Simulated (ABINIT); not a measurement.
# LuPd3 (Pm-3m): zone-centre phonons, part 3 of 3

Aim: the zone-centre modes of LuPd3 (Pm-3m).

ABINIT 10.8.3; DFT PBEsol, scalar-relativistic, plane waves, PseudoDojo norm-conserving pseudopotentials.

So far. Step 4 (Self-consistent run for the response): The cell stands at -0.37 GPa: the relaxation ran with a smoothed and higher cutoff, and the difference is a stress of the finite basis. Step 5 (Linear response at Γ): The acoustic modes at Γ come out as far as 1.8 cm⁻¹ from zero, where they should vanish, a small numerical error. The relaxed cell has a = 4.015 Å (conventional setting).

In doubt: a PseudoDojo file used here is known to give poor structures and forces, which bears on pressures, cells, forces and phonons.

## Step 6: Modes with the sum rule

anaddb reads the merged derivatives and imposes the acoustic sum rule.

File anaddb.abi:

```
ddb_filepath "gamma_DDB"
output_file "anaddb.abo"
outdata_prefix "anaddb"
asr 1
chneut 1
enunit 2
eivec 1
nph1l 1
qph1l 0.0 0.0 0.0 1.0
```

File mrgddb.in:

```
gamma_DDB
merged
2
dfpt_gammao_DDB
gso_DDB
```

Started as:

```sh
$ mrgddb < mrgddb.in > mrgddb.log
$ OMP_NUM_THREADS=1 anaddb anaddb.abi > anaddb.log
```

anaddb.abo, the main output file:

```text
-outvars_anaddb: echo values of input variables ----------------------

 Miscellaneous information :
      enunit         2
       eivec         1
         asr         1
 First list of wavevector (reduced coord.) :
       nph1l         1
       qph1l
                     0.00000000E+00  0.00000000E+00  0.00000000E+00    1.000E+00

================================================================================

 read the DDB information and perform some checks

  ==== Info on the Cryst% object ====
 Real(R)+Recip(G) space primitive vectors, cartesian coordinates (Bohr,Bohr^-1):
 R(1)=  7.5878329  0.0000000  0.0000000  G(1)=  0.1317899  0.0000000  0.0000000
 R(2)=  0.0000000  7.5878329  0.0000000  G(2)=  0.0000000  0.1317899  0.0000000
 R(3)=  0.0000000  0.0000000  7.5878329  G(3)=  0.0000000  0.0000000  0.1317899
 Unit cell volume ucvol=  4.3687106E+02 bohr^3
 Angles (23,13,12)=  9.00000000E+01  9.00000000E+01  9.00000000E+01 degrees
 Time-reversal symmetry is present
 Reduced atomic positions [iatom, xred, symbol]:
    1)    0.0000000  0.0000000  0.0000000  Lu
    2)    0.0000000  0.5000000  0.5000000  Pd
    3)    0.5000000  0.0000000  0.5000000  Pd
    4)    0.5000000  0.5000000  0.0000000  Pd

 DDB file with 3 blocks has been read.

================================================================================

 Treat the first list of vectors

  Phonon wavevector (reduced coordinates) :  0.00000  0.00000  0.00000
 Phonon energies in Hartree :
   0.000000E+00  0.000000E+00  0.000000E+00  5.372941E-04  5.372941E-04
   5.372941E-04  6.510430E-04  6.510430E-04  6.510430E-04  8.413874E-04
   8.413874E-04  8.413874E-04
 Phonon energies in meV     :
-  0.000000E+00  0.000000E+00  0.000000E+00  1.462052E+01  1.462052E+01
-  1.462052E+01  1.771578E+01  1.771578E+01  1.771578E+01  2.289532E+01
-  2.289532E+01  2.289532E+01
 Phonon frequencies in cm-1    :
-  0.000000E+00  0.000000E+00  0.000000E+00  1.179224E+02  1.179224E+02
-  1.179224E+02  1.428874E+02  1.428874E+02  1.428874E+02  1.846632E+02
-  1.846632E+02  1.846632E+02
 Phonon frequencies in Thz     :
-  0.000000E+00  0.000000E+00  0.000000E+00  3.535226E+00  3.535226E+00
-  3.535226E+00  4.283657E+00  4.283657E+00  4.283657E+00  5.536063E+00
-  5.536063E+00  5.536063E+00
 Phonon energies in Kelvin  :
-  0.000000E+00  0.000000E+00  0.000000E+00  1.696641E+02  1.696641E+02
-  1.696641E+02  2.055831E+02  2.055831E+02  2.055831E+02  2.656891E+02
-  2.656891E+02  2.656891E+02

 Eigendisplacements
 (will be given, for each mode : in cartesian coordinates
   for each atom the real part of the displacement vector,
   then the imaginary part of the displacement vector - absolute values smaller than 1.0d-7 are set to zero)
  Mode number    1   Energy    0.000000E+00
 Attention : low frequency mode.
   (Could be unstable or acoustic mode)
-  1  0.00000000E+00  0.00000000E+00 -1.05355401E-03
-     0.00000000E+00  0.00000000E+00  0.00000000E+00
-  2  0.00000000E+00  0.00000000E+00 -1.05355376E-03
-     0.00000000E+00  0.00000000E+00  0.00000000E+00
-  3  0.00000000E+00  0.00000000E+00 -1.05355376E-03
-     0.00000000E+00  0.00000000E+00  0.00000000E+00
-  4  0.00000000E+00  0.00000000E+00 -1.05355350E-03
-     0.00000000E+00  0.00000000E+00  0.00000000E+00
  Mode number    2   Energy    0.000000E+00
 Attention : low frequency mode.
   (Could be unstable or acoustic mode)
-  1  0.00000000E+00 -1.05355401E-03  0.00000000E+00
-     0.00000000E+00  0.00000000E+00  0.00000000E+00
-  2  0.00000000E+00 -1.05355376E-03  0.00000000E+00
-     0.00000000E+00  0.00000000E+00  0.00000000E+00
-  3  0.00000000E+00 -1.05355350E-03  0.00000000E+00
-     0.00000000E+00  0.00000000E+00  0.00000000E+00
-  4  0.00000000E+00 -1.05355376E-03  0.00000000E+00
-     0.00000000E+00  0.00000000E+00  0.00000000E+00
  Mode number    3   Energy    0.000000E+00
 Attention : low frequency mode.
   (Could be unstable or acoustic mode)
-  1  1.05355401E-03  0.00000000E+00  0.00000000E+00
-     0.00000000E+00  0.00000000E+00  0.00000000E+00
-  2  1.05355350E-03  0.00000000E+00  0.00000000E+00
-     0.00000000E+00  0.00000000E+00  0.00000000E+00
-  3  1.05355376E-03  0.00000000E+00  0.00000000E+00
-     0.00000000E+00  0.00000000E+00  0.00000000E+00
-  4  1.05355376E-03  0.00000000E+00  0.00000000E+00
-     0.00000000E+00  0.00000000E+00  0.00000000E+00
  Mode number    4   Energy    5.372941E-04
-  1  0.00000000E+00  0.00000000E+00  1.27610592E-03
-     0.00000000E+00  0.00000000E+00  0.00000000E+00
-  2  0.00000000E+00  0.00000000E+00 -2.89030915E-04
-     0.00000000E+00  0.00000000E+00  0.00000000E+00
-  3  0.00000000E+00  0.00000000E+00 -2.89030915E-04
-     0.00000000E+00  0.00000000E+00  0.00000000E+00
-  4  0.00000000E+00  0.00000000E+00 -1.52000730E-03
-     0.00000000E+00  0.00000000E+00  0.00000000E+00
  Mode number    5   Energy    5.372941E-04
-  1  0.00000000E+00  1.27610592E-03  0.00000000E+00
-     0.00000000E+00  0.00000000E+00  0.00000000E+00
-  2  0.00000000E+00 -2.89030915E-04  0.00000000E+00
-     0.00000000E+00  0.00000000E+00  0.00000000E+00
-  3  0.00000000E+00 -1.52000730E-03  0.00000000E+00
-     0.00000000E+00  0.00000000E+00  0.00000000E+00
-  4  0.00000000E+00 -2.89030915E-04  0.00000000E+00
-     0.00000000E+00  0.00000000E+00  0.00000000E+00
  Mode number    6   Energy    5.372941E-04
-  1  1.27610592E-03  0.00000000E+00  0.00000000E+00
-     0.00000000E+00  0.00000000E+00  0.00000000E+00
-  2 -1.52000730E-03  0.00000000E+00  0.00000000E+00
-     0.00000000E+00  0.00000000E+00  0.00000000E+00
-  3 -2.89030915E-04  0.00000000E+00  0.00000000E+00
-     0.00000000E+00  0.00000000E+00  0.00000000E+00
-  4 -2.89030915E-04  0.00000000E+00  0.00000000E+00
-     0.00000000E+00  0.00000000E+00  0.00000000E+00
  Mode number    7   Energy    6.510430E-04
-  1  0.00000000E+00  0.00000000E+00  0.00000000E+00
-     0.00000000E+00  0.00000000E+00  0.00000000E+00
-  2  0.00000000E+00  0.00000000E+00  1.60543721E-03
-     0.00000000E+00  0.00000000E+00  0.00000000E+00
-  3  0.00000000E+00  0.00000000E+00 -1.60543721E-03
-     0.00000000E+00  0.00000000E+00  0.00000000E+00
-  4  0.00000000E+00  0.00000000E+00  0.00000000E+00
-     0.00000000E+00  0.00000000E+00  0.00000000E+00
  Mode number    8   Energy    6.510430E-04
-  1  0.00000000E+00  0.00000000E+00  0.00000000E+00
-     0.00000000E+00  0.00000000E+00  0.00000000E+00
-  2  0.00000000E+00  1.60543721E-03  0.00000000E+00
-     0.00000000E+00  0.00000000E+00  0.00000000E+00
-  3  0.00000000E+00  0.00000000E+00  0.00000000E+00
-     0.00000000E+00  0.00000000E+00  0.00000000E+00
-  4  0.00000000E+00 -1.60543721E-03  0.00000000E+00
-     0.00000000E+00  0.00000000E+00  0.00000000E+00
  Mode number    9   Energy    6.510430E-04
-  1  0.00000000E+00  0.00000000E+00  0.00000000E+00
-     0.00000000E+00  0.00000000E+00  0.00000000E+00
-  2  0.00000000E+00  0.00000000E+00  0.00000000E+00
-     0.00000000E+00  0.00000000E+00  0.00000000E+00
-  3 -1.60543721E-03  0.00000000E+00  0.00000000E+00
-     0.00000000E+00  0.00000000E+00  0.00000000E+00
-  4  1.60543721E-03  0.00000000E+00  0.00000000E+00
-     0.00000000E+00  0.00000000E+00  0.00000000E+00
  Mode number   10   Energy    8.413874E-04
-  1  0.00000000E+00  0.00000000E+00  6.30008893E-04
-     0.00000000E+00  0.00000000E+00  0.00000000E+00
-  2  0.00000000E+00  0.00000000E+00 -1.17639884E-03
-     0.00000000E+00  0.00000000E+00  0.00000000E+00
-  3  0.00000000E+00  0.00000000E+00 -1.17639884E-03
-     0.00000000E+00  0.00000000E+00  0.00000000E+00
-  4  0.00000000E+00  0.00000000E+00  1.31698902E-03
-     0.00000000E+00  0.00000000E+00  0.00000000E+00
  Mode number   11   Energy    8.413874E-04
-  1  0.00000000E+00  6.30008893E-04  0.00000000E+00
-     0.00000000E+00  0.00000000E+00  0.00000000E+00
-  2  0.00000000E+00 -1.17639884E-03  0.00000000E+00
-     0.00000000E+00  0.00000000E+00  0.00000000E+00
-  3  0.00000000E+00  1.31698902E-03  0.00000000E+00
-     0.00000000E+00  0.00000000E+00  0.00000000E+00
-  4  0.00000000E+00 -1.17639884E-03  0.00000000E+00
-     0.00000000E+00  0.00000000E+00  0.00000000E+00
  Mode number   12   Energy    8.413874E-04
-  1  6.30008893E-04  0.00000000E+00  0.00000000E+00
-     0.00000000E+00  0.00000000E+00  0.00000000E+00
-  2  1.31698902E-03  0.00000000E+00  0.00000000E+00
-     0.00000000E+00  0.00000000E+00  0.00000000E+00
-  3 -1.17639884E-03  0.00000000E+00  0.00000000E+00
-     0.00000000E+00  0.00000000E+00  0.00000000E+00
-  4 -1.17639884E-03  0.00000000E+00  0.00000000E+00
-     0.00000000E+00  0.00000000E+00  0.00000000E+00

 Analysis of degeneracies and characters (maximum tolerance=1.00E-06 a.u.)
 For each vibration mode, or group of modes if degenerate,
 the characters are given for each symmetry operation (see the list in the log file).
 Symmetry characters of vibration mode #   1
       degenerate with vibration modes #   2 to    3
  3.0 -3.0 -1.0  1.0 -1.0  1.0 -1.0  1.0  1.0 -1.0 -1.0  1.0  1.0 -1.0 -1.0  1.0
 -0.0  0.0  0.0 -0.0 -0.0  0.0  0.0 -0.0  1.0 -1.0 -1.0  1.0 -1.0  1.0  1.0 -1.0
 -0.0  0.0 -0.0  0.0  0.0 -0.0  0.0 -0.0  1.0 -1.0  1.0 -1.0 -1.0  1.0 -1.0  1.0
 Symmetry characters of vibration mode #   4
       degenerate with vibration modes #   5 to    6
  3.0 -3.0 -1.0  1.0 -1.0  1.0 -1.0  1.0  1.0 -1.0 -1.0  1.0  1.0 -1.0 -1.0  1.0
  0.0 -0.0  0.0 -0.0 -0.0  0.0 -0.0  0.0  1.0 -1.0 -1.0  1.0 -1.0  1.0  1.0 -1.0
  0.0 -0.0 -0.0  0.0 -0.0  0.0  0.0 -0.0  1.0 -1.0  1.0 -1.0 -1.0  1.0 -1.0  1.0
 Symmetry characters of vibration mode #   7
       degenerate with vibration modes #   8 to    9
  3.0 -3.0 -1.0  1.0 -1.0  1.0 -1.0  1.0 -1.0  1.0  1.0 -1.0 -1.0  1.0  1.0 -1.0
 -0.0  0.0  0.0 -0.0 -0.0  0.0  0.0 -0.0 -1.0  1.0  1.0 -1.0  1.0 -1.0 -1.0  1.0
 -0.0  0.0 -0.0  0.0  0.0 -0.0  0.0 -0.0 -1.0  1.0 -1.0  1.0  1.0 -1.0  1.0 -1.0
 Symmetry characters of vibration mode #  10
       degenerate with vibration modes #  11 to   12
  3.0 -3.0 -1.0  1.0 -1.0  1.0 -1.0  1.0  1.0 -1.0 -1.0  1.0  1.0 -1.0 -1.0  1.0
 -0.0  0.0  0.0 -0.0 -0.0  0.0  0.0 -0.0  1.0 -1.0 -1.0  1.0 -1.0  1.0  1.0 -1.0
 -0.0  0.0 -0.0  0.0  0.0 -0.0  0.0 -0.0  1.0 -1.0  1.0 -1.0 -1.0  1.0 -1.0  1.0
-
```

Wall time 0.5 s (1 thread of Arm Neoverse V1, shared host).

No LO-TO term; unit eigenvectors of the mass-weighted matrix, from anaddb's displacements. The modes at Γ (shares of kinetic energy by element, %):

```csv
mode,frequency (cm⁻¹),symmetry,Lu %,Pd %
1,0.0,acoustic,35,65
2,0.0,acoustic,35,65
3,0.0,acoustic,35,65
4,117.9,T1u,52,48
5,117.9,T1u,52,48
6,117.9,T1u,52,48
7,142.9,T2u,0,100
8,142.9,T2u,0,100
9,142.9,T2u,0,100
10,184.7,T1u,13,87
11,184.7,T1u,13,87
12,184.7,T1u,13,87
```

Displacements in mode 4 (117.9 cm⁻¹), the largest set to 1:
```
Lu1  0.00  0.00  0.84
Pd2  0.00  0.00 -0.19
Pd3  0.00  0.00 -0.19
Pd4  0.00  0.00 -1.00
```

Displacements in mode 10 (184.7 cm⁻¹), the largest set to 1:
```
Lu1  0.00  0.00  0.48
Pd2  0.00  0.00 -0.89
Pd3  0.00  0.00 -0.89
Pd4  0.00  0.00  1.00
```

The rule moves no optical mode by more than 0.1 cm⁻¹.

## Step 7: What came out

- space group after relaxation: Pm-3m
- volume per atom: 16.2 Å³
- highest optical zone-centre mode (no LO-TO term): 184.7 cm⁻¹
- lowest optical zone-centre mode: 117.9 cm⁻¹
- imaginary optical modes at the zone centre (no q mesh in this session): none

**Reading.** At the PBEsol level the optical modes of LuPd3 (Pm-3m) at the zone centre run from 118 to 185 cm⁻¹. The base run prints -0.37 GPa, mostly the error of a finite basis; the relaxation, with a smoothed and higher cutoff, had brought the cell to rest. These are harmonic frequencies at zero temperature: anharmonic shifts and linewidths and thermal expansion are left out. Spin-orbit coupling is left out, which can matter for the heavy elements here. In a metal the frequencies hang on the k mesh and the smearing, most of all near Kohn anomalies. The runs are without spin polarisation, although the cell has an odd electron count or an open d or f shell, so a magnetic state was not tested.

[Host names and launcher messages were left out of these logs when they were recorded.]

[Logs are printed without paths, hosts, clocks, repeated set-up lines and the standing remarks that a program may print on its own settings, such as how far it seeks lower states.]

[Hosts, paths, dates, database ids (printed as entryN), source tags and the programs' standing remarks are cut or masked in the printed files.]
